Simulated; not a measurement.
# Charge state +1 of V_Ga in GaN (P6_3mc)

How does the lattice of GaN (P6_3mc) respond to V_Ga at charge +1, and which states lie at the filling edge? The model is a cell of 72 host atoms with 1 Ga taken out.

Method: plane-wave PAW DFT, r2SCAN and HSE06; relaxation and single points of a defect supercell at fixed charge in a uniform background.

Report form: the programs' logs are mostly left out.

## Step 1: Starting point

The cell holds 71 atoms: 35 Ga and 36 N. Cell: a = 9.550 Å, b = 9.550 Å, c = 10.368 Å, α = 90.0°, β = 90.0°, γ = 120.0°. It derives from GaN (space group P6_3mc). Nearest the centre at fractional (0.444, 0.556, 0.500): N11 at 1.95 Å, N42 at 1.95 Å, N34 at 1.95 Å, N39 at 1.95 Å, Ga13 at 3.18 Å, Ga44 at 3.18 Å, Ga36 at 3.18 Å, Ga9 at 3.18 Å. The cell carries charge +1.

As a file:

```xyz
71
Lattice="9.5498 0.0000 0.0000 -4.7749 8.2704 0.0000 0.0000 0.0000 10.3677" Properties=species:S:1:pos:R:3 pbc="T T T"
Ga    1.5916    0.9189    2.5873
Ga    0.0000    1.8378    5.1792
N     1.5916    0.9189    4.5405
N     0.0000    1.8378    1.9486
Ga    1.5916    0.9189    7.7711
Ga    0.0000    1.8378   10.3630
N     1.5916    0.9189    9.7243
N     0.0000    1.8378    7.1324
Ga    0.0000    3.6757    2.5873
Ga   -1.5917    4.5947    5.1792
N     0.0000    3.6757    4.5405
N    -1.5917    4.5947    1.9486
Ga    0.0000    3.6757    7.7711
Ga   -1.5917    4.5947   10.3630
N     0.0000    3.6757    9.7243
N    -1.5917    4.5947    7.1324
Ga   -1.5917    6.4325    2.5873
Ga   -3.1833    7.3515    5.1792
N    -1.5917    6.4325    4.5405
N    -3.1833    7.3515    1.9486
Ga   -1.5917    6.4325    7.7711
Ga   -3.1833    7.3515   10.3630
N    -1.5917    6.4325    9.7243
N    -3.1833    7.3515    7.1324
Ga    4.7750    0.9189    2.5873
Ga    3.1832    1.8378    5.1792
N     4.7750    0.9189    4.5405
N     3.1832    1.8378    1.9486
Ga    4.7750    0.9189    7.7711
Ga    3.1832    1.8378   10.3630
N     4.7750    0.9189    9.7243
N     3.1832    1.8378    7.1324
Ga    3.1833    3.6757    2.5873
N     3.1833    3.6757    4.5405
N     1.5916    4.5947    1.9486
Ga    3.1833    3.6757    7.7711
Ga    1.5916    4.5947   10.3630
N     3.1833    3.6757    9.7243
N     1.5916    4.5947    7.1324
Ga    1.5917    6.4325    2.5873
Ga    0.0000    7.3515    5.1792
N     1.5917    6.4325    4.5405
N     0.0000    7.3515    1.9486
Ga    1.5917    6.4325    7.7711
Ga    0.0000    7.3515   10.3630
N     1.5917    6.4325    9.7243
N     0.0000    7.3515    7.1324
Ga    7.9582    0.9189    2.5873
Ga    6.3666    1.8378    5.1792
N     7.9582    0.9189    4.5405
N     6.3666    1.8378    1.9486
Ga    7.9582    0.9189    7.7711
Ga    6.3666    1.8378   10.3630
N     7.9582    0.9189    9.7243
N     6.3666    1.8378    7.1324
Ga    6.3666    3.6757    2.5873
Ga    4.7749    4.5947    5.1792
N     6.3666    3.6757    4.5405
N     4.7749    4.5947    1.9486
Ga    6.3666    3.6757    7.7711
Ga    4.7749    4.5947   10.3630
N     6.3666    3.6757    9.7243
N     4.7749    4.5947    7.1324
Ga    4.7749    6.4325    2.5873
Ga    3.1833    7.3515    5.1792
N     4.7749    6.4325    4.5405
N     3.1833    7.3515    1.9486
Ga    4.7749    6.4325    7.7711
Ga    3.1833    7.3515   10.3630
N     4.7749    6.4325    9.7243
N     3.1833    7.3515    7.1324
```

Known beforehand: the electronic dielectric constant, (5.83, 5.83, 6.02), and the static one, (10.10, 10.10, 11.19), computed on the host (DFPT, PBEsol).

The cell's shortest repeat is 9.5 Å.

The run is spin-polarised, with the moment locked to 2 μB.

## Step 2: Relaxing the atoms, r2SCAN

Random displacements of about 0.05 Å break the site symmetry at the start, so that the relaxation can reach a distorted minimum if there is one. Forces are taken at one point at (¼, ¼, ¼). The cell holds 1 electron fewer than the neutral one, with a uniform background that keeps it neutral on the whole. The moment is locked at 2 μB to get this spin state; other moments, where tried, are runs of their own.

qp1_M2.relax/input.yaml reads:

```yaml
crystal:
  lattice:
    - [3.18327261, 0.0, 0.0]
    - [-1.5916363, 2.75679494, 0.0]
    - [0.0, 0.0, 5.18383173]
  atoms:
    - { symbol: Ga, position: [0.666667, 0.333333, 0.499106] }
    - { symbol: Ga, position: [0.333333, 0.666667, 0.999106] }
    - { symbol: "N", position: [0.666667, 0.333333, 0.875894] }
    - { symbol: "N", position: [0.333333, 0.666667, 0.375894] }
  supercell: [3, 3, 2]
  defects: [{ vacancy: 33 }]
total_charge: 1
basis:
  ecutwfc: 500
  xc_grid: 2
hamiltonian:
  xc: r2scan
  pseudopotentials: { kind: paw, paw: { folder: soft_1 } }
kpoints:
  mp_grid: { grid: [1, 1, 1], shift: [0.25, 0.25, 0.25] }
magnetization:
  spin_polarized: true
  initial_magnetization: 2
  spin_locking: { lock_magnetization: hard }
scf:
  occupations: { method: fixed }
  max_iter: 80
output:
  forces: true
  charged_corrections:
    epsilon: [5.83, 5.83, 6.02]
    static_epsilon: [10.1, 10.1, 11.19]
    defect_position: [0.444444, 0.555556, 0.499553]
relax:
  f_tol: 0.02
  max_steps: 60
  random_displacement: { amplitude: 0.05, seed: 3557 }
checkpoint:
  write: "../qp1_M2.relax.run"
  compress: false
  write_wavefunctions: true
  write_every: 100000
```

Run with:

```bash
$ dft run input.yaml --threads 32 --pin off --max-ram 84787MiB --backend cuda --events-out ev --progress --plain --runs-dir out --max-vram 78GiB
```

The job ended after 7.1 s (1 × NVIDIA GB200 with 32 threads of Arm Neoverse V2, shared host; peak memory 2.2 GiB).

The steps of the relaxation:

```csv
step,energy less that of the first step (eV),largest force component (eV/Å)
1,0.0000,1.6111
2,-1.7018,0.8997
3,-2.1459,0.1051
4,-2.1488,0.0604
5,-2.1497,0.0036
```

The atoms that moved most (Å, from the sites as typed, ahead of the random displacement, the mean shift of all atoms taken out):

```csv
atom,dx,dy,dz,length
N11,-0.203,-0.117,-0.082,0.248
N39,0.002,0.002,0.238,0.238
N42,-0.003,0.224,-0.076,0.236
N34,0.189,-0.111,-0.078,0.233
Ga41,-0.044,0.004,0.026,0.051
Ga9,0.004,-0.001,-0.050,0.050
Ga10,-0.028,0.034,0.024,0.050
Ga36,0.043,-0.024,0.003,0.049
```

The largest force component ends at 0.0036 eV/Å, within the tolerance of 0.02 eV/Å. The energy fell by 2.15 eV, counted from the randomly displaced start.

The atoms nearest to the centre after the run:

```
atom  distance (Å)
 N11         2.183
 N34         2.185
 N42         2.186
 N39         2.191
Ga13         3.200
Ga10         3.201
Ga26         3.205
 Ga2         3.206
Ga41         3.208
 Ga9         3.211
Ga36         3.212
Ga44         3.214
Ga40         3.217
Ga57         3.218
Ga65         3.220
Ga33         3.224
```

## Step 3: Levels and charges at this geometry

Defect states can disperse in a cell of this size, so the energy is taken again at a 2×2×2 shifted mesh, on the relaxed structure. This run also reports how far each state near the gap is spread, and the spin density at the nuclei.

The sampling is now a 2×2×2 shifted mesh.

qp1_M2.semi/input.yaml reads:

```yaml
crystal:
  checkpoint: "../qp1_M2.relax.run"
  host: checkpoint
total_charge: 1
basis:
  ecutwfc: 500
  xc_grid: 2
hamiltonian:
  xc: r2scan
  pseudopotentials: { kind: paw, paw: { folder: soft_1 } }
kpoints:
  mp_grid: { grid: [2, 2, 2], shift: [0.5, 0.5, 0.5] }
magnetization:
  spin_polarized: true
  initial_magnetization: 2
  spin_locking: { lock_magnetization: hard }
scf:
  occupations: { method: fermi_dirac, width: 0.01 }
  max_iter: 80
output:
  forces: true
  charged_corrections:
    epsilon: [5.83, 5.83, 6.02]
    static_epsilon: [10.1, 10.1, 11.19]
    defect_position: [0.444444, 0.555556, 0.499553]
  eigenvalues: true
  eigenstates: { localisation: true }
  efg: {}
checkpoint:
  read: "../qp1_M2.relax.run"
  write: "../qp1_M2.semi.run"
  compress: false
  write_wavefunctions: false
  write_every: 100000
```

Wall time 8.2 s (1 × NVIDIA GB200 with 32 threads); peak memory 2.5 GiB; 2 min of CPU time.

Under r2SCAN at a 2×2×2 shifted mesh the largest force component on this structure is 0.10 eV/Å.

From eigenstates.tsv, first k-point; energies on the run's zero. The participation number counts the atoms that a state is spread over, of 71; bands count from 0.

| spin | band | energy (eV) | occupation | participation | largest share on | share |
| --- | --- | --- | --- | --- | --- | --- |
| down | 310 | 8.435 | 1.00 | 42.6 | N4 | 0.05 |
| down | 311 | 8.508 | 1.00 | 40.8 | N38 | 0.05 |
| down | 312 | 8.543 | 1.00 | 44.8 | N54 | 0.04 |
| down | 313 | 8.579 | 1.00 | 40.1 | N27 | 0.04 |
| down | 314 | 8.764 | 1.00 | 44.8 | N7 | 0.04 |
| down | 315 | 8.823 | 1.00 | 43.0 | N70 | 0.04 |
| down | 316 | 9.568 | 0.00 | 6.5 | N11 | 0.26 |
| down | 317 | 10.186 | 0.00 | 4.8 | N39 | 0.39 |
| down | 318 | 10.412 | 0.00 | 5.0 | N34 | 0.33 |
| down | 319 | 13.112 | 0.00 | 67.9 | N24 | 0.02 |
| down | 320 | 13.859 | 0.00 | 60.2 | N32 | 0.03 |
| up | 312 | 8.453 | 1.00 | 40.9 | N67 | 0.05 |
| up | 313 | 8.485 | 1.00 | 41.3 | N38 | 0.06 |
| up | 314 | 8.523 | 1.00 | 46.7 | N35 | 0.03 |
| up | 315 | 8.552 | 1.00 | 40.0 | N62 | 0.05 |
| up | 316 | 8.750 | 1.00 | 44.2 | N20 | 0.04 |
| up | 317 | 8.816 | 1.00 | 43.0 | N70 | 0.04 |
| up | 318 | 9.956 | 0.00 | 2.1 | N42 | 0.68 |
| up | 319 | 13.067 | 0.00 | 68.1 | N24 | 0.02 |
| up | 320 | 13.830 | 0.00 | 59.6 | N32 | 0.03 |
| up | 321 | 13.892 | 0.00 | 57.8 | N35 | 0.03 |
| up | 322 | 14.188 | 0.00 | 62.0 | Ga52 | 0.03 |

Under r2SCAN at the first k-point of a 2×2×2 shifted mesh, the highest filled state is spin down, spread over 43 of 71 atoms, and the lowest empty one, 0.75 eV above it, is spin down, spread over 6 of 71 atoms.

The largest moments in the atoms' spheres: N11 0.61, N39 0.61, N34 0.61, N42 -0.58, N58 0.08, N46 0.04 μB.

## Step 4: Relaxation, HSE06

A change of functional changes the forces, most of all where a carrier localises, so the structure is relaxed again under HSE06.

The sampling is now one point at (¼, ¼, ¼).

qp1_M2.hrelax/input.yaml reads:

```yaml
crystal:
  checkpoint: "../qp1_M2.relax.run"
  host: checkpoint
total_charge: 1
basis:
  ecutwfc: 420
  xc_grid: 2
hamiltonian:
  xc: hse06
  pseudopotentials: { kind: paw, paw: { folder: soft_1 } }
kpoints:
  mp_grid: { grid: [1, 1, 1], shift: [0.25, 0.25, 0.25] }
magnetization:
  spin_polarized: true
  initial_magnetization: 2
  spin_locking: { lock_magnetization: hard }
scf:
  occupations: { method: fixed }
  max_iter: 80
output:
  forces: true
  charged_corrections:
    epsilon: [5.83, 5.83, 6.02]
    static_epsilon: [10.1, 10.1, 11.19]
    defect_position: [0.444444, 0.555556, 0.499553]
relax:
  f_tol: 0.03
  max_steps: 40
  escape_saddle: false
checkpoint:
  write: "../qp1_M2.hrelax.run"
  compress: false
  write_wavefunctions: true
  write_every: 100000
```

It took 26 s on 1 × NVIDIA GB200 with 32 threads; peak memory 2.7 GiB; 2.2 min of CPU time.

Relaxation path:

```
step  energy less that of the first step (eV)  largest force component (eV/Å)
   1                                   0.0000                          0.2075
   2                                  -0.0078                          0.0767
   3                                  -0.0091                          0.0086
```

The atoms that moved most (Å):

```csv
atom,dx,dy,dz,length
N39,0.000,0.000,0.013,0.013
Ga33,0.001,-0.001,-0.011,0.011
Ga40,-0.001,0.002,-0.011,0.011
Ga9,-0.003,-0.001,-0.010,0.011
Ga36,0.006,-0.004,0.008,0.011
Ga13,-0.006,-0.003,0.008,0.010
Ga44,0.000,0.007,0.007,0.010
N42,0.001,0.006,-0.004,0.008
```

The largest force component ends at 0.0086 eV/Å, within the tolerance of 0.03 eV/Å. The energy fell by 0.01 eV.

Neighbours of the ideal centre at the end:

| atom | distance (Å) |
| --- | --- |
| N11 | 2.189 |
| N34 | 2.193 |
| N42 | 2.194 |
| N39 | 2.204 |
| Ga10 | 3.207 |
| Ga13 | 3.210 |
| Ga2 | 3.211 |
| Ga26 | 3.213 |
| Ga41 | 3.214 |
| Ga9 | 3.221 |
| Ga36 | 3.223 |
| Ga44 | 3.223 |
| Ga57 | 3.224 |
| Ga65 | 3.226 |
| Ga40 | 3.227 |
| N35 | 3.230 |

## Step 5: Single point

This run also reports how far each state near the gap is spread, and the spin density at the nuclei.

qp1_M2.hyb/input.yaml reads:

```yaml
crystal:
  checkpoint: "../qp1_M2.hrelax.run"
  host: checkpoint
total_charge: 1
basis:
  ecutwfc: 420
  xc_grid: 2
hamiltonian:
  xc: hse06
  pseudopotentials: { kind: paw, paw: { folder: soft_1 } }
kpoints:
  mp_grid: { grid: [1, 1, 1], shift: [0.25, 0.25, 0.25] }
magnetization:
  spin_polarized: true
  initial_magnetization: 2
  spin_locking: { lock_magnetization: hard }
scf:
  occupations: { method: fermi_dirac, width: 0.01 }
  max_iter: 80
output:
  forces: true
  charged_corrections:
    epsilon: [5.83, 5.83, 6.02]
    static_epsilon: [10.1, 10.1, 11.19]
    defect_position: [0.444444, 0.555556, 0.499553]
  eigenvalues: true
  eigenstates: { localisation: true }
  efg: {}
checkpoint:
  read: "../qp1_M2.hrelax.run"
  write: "../qp1_M2.hyb.run"
  compress: false
  write_wavefunctions: false
  write_every: 100000
```

The job ended after 17 s (1 × NVIDIA GB200 with 32 threads; peak memory 2.9 GiB; 2.9 min of CPU time).

Under HSE06 at one point at (¼, ¼, ¼), the highest filled state is spin down, spread over 43 of 71 atoms, and the lowest empty one, 1.75 eV above it, is spin down, spread over 6 of 71 atoms.

The largest moments in the atoms' spheres: N11 0.64, N34 0.63, N39 0.63, N42 -0.62, N58 0.07, N46 0.04 μB.

From the caveats of place-levels on the HSE06 run of this state at one point at (¼, ¼, ¼), each cut to its opening words:

- charge +1 (2 μB): how wide its charge is, is not read beside other atoms or cores, and a band state would take no correction
- charge +1 (2 μB): flagged: stability check not made

## Step 6: What came out

| Item | Value |
| --- | --- |
| charge | +1 |
| total moment | 2.00 μB, locked in the input |
| energy gained in the first finished relaxation of this state as set up | 2.15 eV, from the randomly displaced start |
| largest displacement from the ideal sites (HSE06) | 0.25 Å, counted against the far atoms |
| atoms nearest to the centre (HSE06) | N 2.19, N 2.19, N 2.19, N 2.20, Ga 3.21, Ga 3.21, Ga 3.21, Ga 3.21, Ga 3.21, Ga 3.22, Ga 3.22, Ga 3.22, Ga 3.22, Ga 3.23 Å |
| correction by place-levels, image charge and alignment (HSE06) | -0.12 eV |
| highest filled state at the first k-point (r2SCAN, 2×2×2 shifted mesh) | spin down, spread over 43 of 71 atoms |
| lowest empty state at the first k-point (r2SCAN, 2×2×2 shifted mesh) | 0.75 eV above it, spin down, spread over 6 of 71 atoms |
| largest moment in an atom's sphere (r2SCAN, 2×2×2 shifted mesh) | 0.61 μB on N11, 2.2 Å from the centre; 3 others come within a tenth of that |
| highest filled state at the first k-point (HSE06, one point at (¼, ¼, ¼)) | spin down, spread over 43 of 71 atoms |
| lowest empty state at the first k-point (HSE06, one point at (¼, ¼, ¼)) | 1.75 eV above it, spin down, spread over 6 of 71 atoms |
| largest moment in an atom's sphere (HSE06, one point at (¼, ¼, ¼)) | 0.64 μB on N11, 2.2 Å from the centre; 3 others come within a tenth of that |

What this shows: At charge +1 the cell relaxes by 2.15 eV from its start (a figure that depends in part on that start) in its first finished relaxation; after the last one (HSE06) atoms stand up to 0.25 Å from the ideal sites; at the first k-point (r2SCAN, 2×2×2 shifted mesh) the highest filled state is spread over 43 of 71 atoms and the lowest empty one lies 0.75 eV above it. place-levels (HSE06) holds charge +1 at 2 μB (lowest), 4 μB (0.04 eV over the lowest) and 0 μB (2.14 eV over the lowest), and puts (+1/0) at 0.64 eV above the valence top, with a gap of 3.20 eV. The energy fell by 2.150 eV from the randomly displaced start; against the sites as typed, N11 ends farthest off, by 0.25 Å, once the mean shift is taken out. Under HSE06, first to last step the energy falls by 0.009 eV; the largest move, 0.013 Å, is that of N39. Limits (HSE06 results): one k-point off the zone centre stands for the whole zone.

[Logs are printed without paths, hosts, clocks, repeated set-up lines and the standing remarks that a program may print on its own settings, such as how far it seeks lower states.]

[Hosts, paths, dates, database ids (printed as entryN), source tags and the programs' standing remarks are cut or masked in the printed files.]

[A defect's name tells the site on which it was built; relaxed atoms can leave that site.]

[For some hosts the program warned that the k-mesh of the response run may be too coarse for force constants and the static dielectric constant; such warnings are not shown here.]
